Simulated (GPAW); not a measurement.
# Cost against accuracy in the optics of TiTe2

Settings are changed, step by step, from a base run on TiTe2.

Main program and level: GPAW 26.7.0; DFT, PBE, plane-wave PAW (GPAW data sets), scalar-relativistic, RPA, optical limit.

Report form: the programs' logs are mostly left out.

**1. Starting point**

It takes space group P-3m1 (No. 164, trigonal). Conventional cell: a = 3.777 Å, b = 3.777 Å, c = 6.498 Å, α = 90.00°, β = 90.00°, γ = 120.00°. Nearest to Te lie 3 Ti at 2.77 Å. Nearest to Ti lie 6 Te at 2.77 Å. Farther neighbours and most contacts between anions are not listed.

As a file:

```cif
data_structure
_symmetry_space_group_name_H-M 'P-3m1'
_symmetry_Int_Tables_number 164
_cell_length_a 3.7770
_cell_length_b 3.7770
_cell_length_c 6.4980
_cell_angle_alpha 90.000
_cell_angle_beta 90.000
_cell_angle_gamma 120.000
_cell_volume 80.28
loop_
_atom_site_label
_atom_site_type_symbol
_atom_site_symmetry_multiplicity
_atom_site_Wyckoff_symbol
_atom_site_fract_x
_atom_site_fract_y
_atom_site_fract_z
_atom_site_occupancy
Te1 Te 2 d 0.33333 0.66667 0.73720 1
Ti1 Ti 1 a 0.00000 0.00000 0.00000 1
```

**2. Ground state**

First the ground state: is it a metal or has it a gap?

This step: DFT, PBE, plane-wave PAW (GPAW data sets), scalar-relativistic, ground state (GPAW 26.7.0).

gs.py

```python
from ase import Atoms
from ase.dft.bandgap import bandgap
from gpaw import GPAW, PW, FermiDirac

atoms = Atoms(['Te', 'Te', 'Ti'],
              cell=[[3.777000000004, 0.000000000000, 0.000000000000],
                    [-1.888500000002, 3.270977950097, 0.000000000000],
                    [0.000000000000, 0.000000000000, 6.498000000000]],
              scaled_positions=[[0.333333333333, 0.666666666667, 0.737200000000],
                                [0.666666666667, 0.333333333333, 0.262800000000],
                                [0.000000000000, 0.000000000000, 0.000000000000]],
              pbc=[True, True, True])
atoms.calc = GPAW(mode=PW(450), xc='PBE', kpts={'size': (7, 7, 4), 'gamma': True},
                  occupations=FermiDirac(0.05), maxiter=150, txt='gs.txt')
print('energy (eV)', atoms.get_potential_energy())
print('Fermi level (eV)', atoms.calc.get_fermi_level())
print('valence electrons', atoms.calc.get_number_of_electrons())
print('gap (eV)', bandgap(atoms.calc, output=None)[0])
print('direct gap (eV)', bandgap(atoms.calc, direct=True, output=None)[0])
atoms.calc.write('gs.gpw')
```

Command:

```
$ OMP_NUM_THREADS=1 python gs.py
```

Wall time 13 s (1 thread of Arm Neoverse V2, shared host); peak memory 0.16 GiB.

Numbers from this step:

| Quantity | Value |
| --- | --- |
| energy | -15.15 eV |
| Fermi energy | 6.634 eV |
| electrons | 24 |

There are states at the Fermi level within the smearing, so the occupations stay smeared and the carriers get a Drude term.

**3. Bands for the response**

At the fixed density, many empty bands are solved on the mesh of the response, since the spectrum sums over them.

This step: DFT, PBE, plane-wave PAW (GPAW data sets), scalar-relativistic, bands at fixed density (GPAW 26.7.0).

nscf.py

```python
from ase.dft.bandgap import bandgap
from gpaw import GPAW, FermiDirac

calc = GPAW('gs.gpw').fixed_density(kpts={'size': (14, 14, 8), 'gamma': True}, nbands=57, convergence={'bands': 51},
                                    occupations=FermiDirac(0.05), txt='nscf.txt')
print('gap (eV)', bandgap(calc, output=None)[0])
print('direct gap (eV)', bandgap(calc, direct=True, output=None)[0])
print('top band over the Fermi level (eV)', min(calc.get_eigenvalues(kpt=k)[50] for k in range(len(calc.get_ibz_k_points()))) - calc.get_fermi_level())
calc.write('full.gpw', mode='all')
```

Command:

```
$ OMP_NUM_THREADS=1 python nscf.py
```

Wall time 4.5 min (1 thread); peak memory 0.48 GiB.

**4. Dielectric function, RPA**

Transitions between filled and empty bands, summed over the zone, give the optical response, so mesh, band count and broadening shape it.

The induced potential is part of this response.

This step: DFT, PBE, plane-wave PAW (GPAW data sets), scalar-relativistic, RPA, optical limit (GPAW 26.7.0).

df.py

```python
from gpaw.response.df import DielectricFunction

df = DielectricFunction('full.gpw', frequencies={'type': 'nonlinear', 'domega0': 0.03, 'omega2': 8},
                        ecut=50,
                        eta=0.15,
                        nbands=51,
                        rate=0.05,
                        txt='df.txt')
for direction in ['x', 'z']:
    df.get_dielectric_function(xc='RPA', direction=direction, filename=f'df_{direction}.csv')
```

Command:

```
$ OMP_NUM_THREADS=1 python df.py
```

The job ended after 48 s (1 thread; peak memory 0.36 GiB).

This step gave:

| Quantity | Value |
| --- | --- |
| centre of weight of the strongest loss peak in the window | 18.14 eV |

Sum at mesh points, not converged in k. Im ε against photon energy; read off at these points:

```
photon energy (eV)  E ∥ x  E ∥ z
              0.50   33.1   14.9
              0.75   37.9   9.77
              1.00   30.9   8.12
              1.50   14.0   7.96
              2.00   10.9   7.55
              2.50   9.39   7.98
              3.00   9.56   7.77
              3.50   8.93   7.87
              4.00   8.56   8.44
              4.50   7.27   7.91
              5.00   5.52   6.04
              5.50   4.26   5.90
              6.00   3.51   4.95
              6.50   3.90   5.67
              6.76   4.55   6.65
              7.00   5.01   6.35
              7.50   5.94   5.92
              8.00   4.89   4.79
              8.50   3.54   4.03
              9.00   3.46   3.40
              9.50   2.71   2.88
             10.00   2.20   2.42
             10.50   1.85   2.22
             11.00   1.60   2.00
             11.50   1.46   1.89
             12.00   1.48   1.74
             12.50   1.24   1.38
             13.00   1.08   1.19
             13.50   1.06   1.11
             14.00  0.916  0.892
             14.50  0.868  0.837
             15.00  0.803  0.785
             15.50  0.622  0.618
             16.00  0.546  0.520
             16.50  0.447  0.499
             17.00  0.367  0.420
             17.50  0.350  0.339
             18.00  0.295  0.335
             18.50  0.255  0.301
             19.00  0.266  0.266
             19.50  0.253  0.251
             20.00  0.220  0.236
             20.50  0.188  0.237
             21.00  0.189  0.248
             21.50  0.197  0.233
             22.00  0.194  0.212
             22.50  0.200  0.221
             23.00  0.200  0.221
             23.50  0.188  0.214
             24.00  0.184  0.204
             24.50  0.181  0.198
             25.00  0.170  0.176
             25.50  0.149  0.159
             26.00  0.140  0.146
```

The Im ε (E ∥ x) has a distinct peak at 0.748 eV. 

**5. Broadening, 0.5 eV**

Only the lines' width or shape changes, not the transitions.

df.py

```python
from gpaw.response.df import DielectricFunction

df = DielectricFunction('full.gpw', frequencies={'type': 'nonlinear', 'domega0': 0.03, 'omega2': 8},
                        ecut=50,
                        eta=0.5,
                        nbands=51,
                        rate=0.05,
                        txt='df.txt')
for direction in ['x']:
    df.get_dielectric_function(xc='RPA', direction=direction, filename=f'df_{direction}.csv')
```

Command:

```
$ OMP_NUM_THREADS=1 python df.py
```

The job ended after 46 s (1 thread; peak memory 0.36 GiB).

Read-outs, printed or worked out from the files:

```
centre of weight of the strongest loss peak in the window : 18.16 eV
```

The runs together. Im ε against photon energy; read off at these points:

```
photon energy (eV)  base run  broadening, 0.5 eV
              0.50      33.1                24.0
              0.75      37.9                21.4
              1.00      30.9                19.9
              1.50      14.0                14.1
              2.00      10.9                10.9
              2.50      9.39                9.53
              3.00      9.56                8.86
              3.50      8.93                8.30
              4.00      8.56                7.74
              4.50      7.27                6.75
              5.00      5.52                5.57
              5.50      4.26                4.59
              6.00      3.51                4.04
              6.50      3.90                4.16
              7.00      5.01                4.67
              7.50      5.94                4.94
              8.00      4.89                4.45
              8.50      3.54                3.71
              9.00      3.46                3.24
              9.50      2.71                2.74
             10.00      2.20                2.29
             10.50      1.85                1.97
             11.00      1.60                1.73
             11.50      1.46                1.57
             12.00      1.48                1.45
             12.50      1.24                1.30
             13.00      1.08                1.16
             13.50      1.06                1.07
             14.00     0.916               0.970
             14.50     0.868               0.886
             15.00     0.803               0.799
             15.50     0.622               0.684
             16.00     0.546               0.588
             16.50     0.447               0.501
             17.00     0.367               0.432
             17.50     0.350               0.386
             18.00     0.295               0.342
             18.50     0.255               0.309
             19.00     0.266               0.293
             19.50     0.253               0.275
             20.00     0.220               0.251
             20.50     0.188               0.229
             21.00     0.189               0.220
             21.50     0.197               0.217
             22.00     0.194               0.215
             22.50     0.200               0.213
             23.00     0.200               0.209
             23.50     0.188               0.201
             24.00     0.184               0.194
             24.50     0.181               0.187
             25.00     0.170               0.177
             25.50     0.149               0.165
             26.00     0.140               0.156
```

The centre of weight of the strongest loss peak hardly moves (18.14 to 18.16 eV), at about the same cost with the bands' step included (this step alone took 46 s, against 48 s). The two runs hold different numbers of directions, so their times don't compare closely.

**6. Fewer bands**

Transitions reach only as high as the empty bands summed, and the bands left out also lower the static response.

Changes to df.py since step 5:

```diff
@@ -4,4 +4,4 @@
                         ecut=50,
-                        eta=0.5,
-                        nbands=51,
+                        eta=0.15,
+                        nbands=25,
                         rate=0.05,
```

Command:

```
$ OMP_NUM_THREADS=1 python df.py
```

It took 24 s on 1 thread; peak memory 0.35 GiB.

The runs together. Table of Im ε by photon energy; read off at these points:

```
photon energy (eV)  base run  fewer bands
              0.50      33.1         33.0
              0.75      37.9         37.8
              1.00      30.9         30.9
              1.50      14.0         14.0
              2.00      10.9         10.9
              2.50      9.39         9.36
              3.00      9.56         9.51
              3.50      8.93         8.87
              4.00      8.56         8.54
              4.50      7.27         7.29
              5.00      5.52         5.53
              5.50      4.26         4.25
              6.00      3.51         3.51
              6.50      3.90         3.88
              7.00      5.01         4.99
              7.50      5.94         5.92
              8.00      4.89         4.91
              8.50      3.54         3.56
              9.00      3.46         3.50
              9.50      2.71         2.78
             10.00      2.20         2.29
             10.50      1.85         1.96
             11.00      1.60         1.71
             11.50      1.46            -
             12.00      1.48            -
             12.50      1.24            -
             13.00      1.08            -
             13.50      1.06            -
             14.00     0.916            -
             14.50     0.868            -
             15.00     0.803            -
             15.50     0.622            -
             16.00     0.546            -
             16.50     0.447            -
             17.00     0.367            -
             17.50     0.350            -
             18.00     0.295            -
             18.50     0.255            -
             19.00     0.266            -
             19.50     0.253            -
             20.00     0.220            -
             20.50     0.188            -
             21.00     0.189            -
             21.50     0.197            -
             22.00     0.194            -
             22.50     0.200            -
             23.00     0.200            -
             23.50     0.188            -
             24.00     0.184            -
             24.50     0.181            -
             25.00     0.170            -
             25.50     0.149            -
             26.00     0.140            -
```

The Im ε (base run) has a distinct peak at 0.748 eV. 

**7. Local-field cutoff, 100 eV**

Local fields come from the short-wavelength part of the response; the cutoff sets how many plane waves describe it.

df.py

```python
from gpaw.response.df import DielectricFunction

df = DielectricFunction('full.gpw', frequencies={'type': 'nonlinear', 'domega0': 0.03, 'omega2': 8},
                        ecut=100,
                        eta=0.15,
                        nbands=51,
                        rate=0.05,
                        txt='df.txt')
for direction in ['z']:
    df.get_dielectric_function(xc='RPA', direction=direction, filename=f'df_{direction}.csv')
```

Command:

```
$ OMP_NUM_THREADS=1 python df.py
```

Elapsed: 59 s, on 1 thread; peak memory 0.97 GiB.

Numbers from this step:

```
centre of weight of the main loss peak, E along z : 18.21 eV
```

The Im ε has structure finer than the step of the table below, so its rows give means over 1 eV, whole bins alone (the curve runs from 0.305 to 26.3 eV). Peaks (eV: height): base run 2.7: 8.77, 3.8: 8.73, 6.8: 6.66; local-field cutoff, 100 eV 2.7: 8.73, 3.8: 8.56, 6.8: 6.55.

The runs together. The Im ε by photon energy; means over each step:

```
photon energy (eV)  base run  local-field cutoff, 100 eV
                 1      9.13                        9.16
                 2      7.75                        7.80
                 3      7.98                        7.94
                 4      8.32                        8.14
                 5      6.49                        6.39
                 6      5.29                        5.23
                 7      6.37                        6.28
                 8      4.76                        4.75
                 9      3.37                        3.36
                10      2.46                        2.46
                11      2.00                        2.01
                12      1.69                        1.70
                13      1.21                        1.22
                14     0.933                       0.938
                15     0.754                       0.756
                16     0.548                       0.551
                17     0.414                       0.416
                18     0.324                       0.325
                19     0.269                       0.270
                20     0.240                       0.239
                21     0.244                       0.244
                22     0.221                       0.220
                23     0.218                       0.218
                24     0.205                       0.205
                25     0.175                       0.175
```

**8. Results**

```yaml
centre_of_weight_of_the_strongest_loss_peak_in_the_window_first_axis: 18.1 eV
```

The centre of weight of the loss peak changes by under 1 % in “broadening, 0.5 eV”. The carriers' damping of 0.05 eV is typed, not computed; it shapes the response at the lowest energies. Spin-orbit coupling is left out although heavy atoms are present. The curves end at 26 eV, about where the summed bands run out. In this version of GPAW the matrix elements of the optical limit are incomplete, which can lower ε − 1 by up to a tenth where first-row anions or d states rule, and shift it by more in d metals. GPAW's carrier term has the form −ωp²/(ω + i·rate)², which damps like twice the rate and fails at low energy, so the curves leave the lowest energies out. In the base run the sum runs over mesh points 0.14 Å⁻¹ apart with no interpolation, so peaks are partly noise of the mesh, and the Drude plasma energy, a sum over the Fermi surface, isn't converged.

[Machine, clock and banner lines and Python warnings are left out of the logs.]

[Logs are printed without paths, hosts, clocks, repeated set-up lines and the standing remarks that a program may print on its own settings, such as how far it seeks lower states.]

[Hosts, paths, dates, database ids (printed as entryN), source tags and the programs' standing remarks are cut or masked in the printed files.]
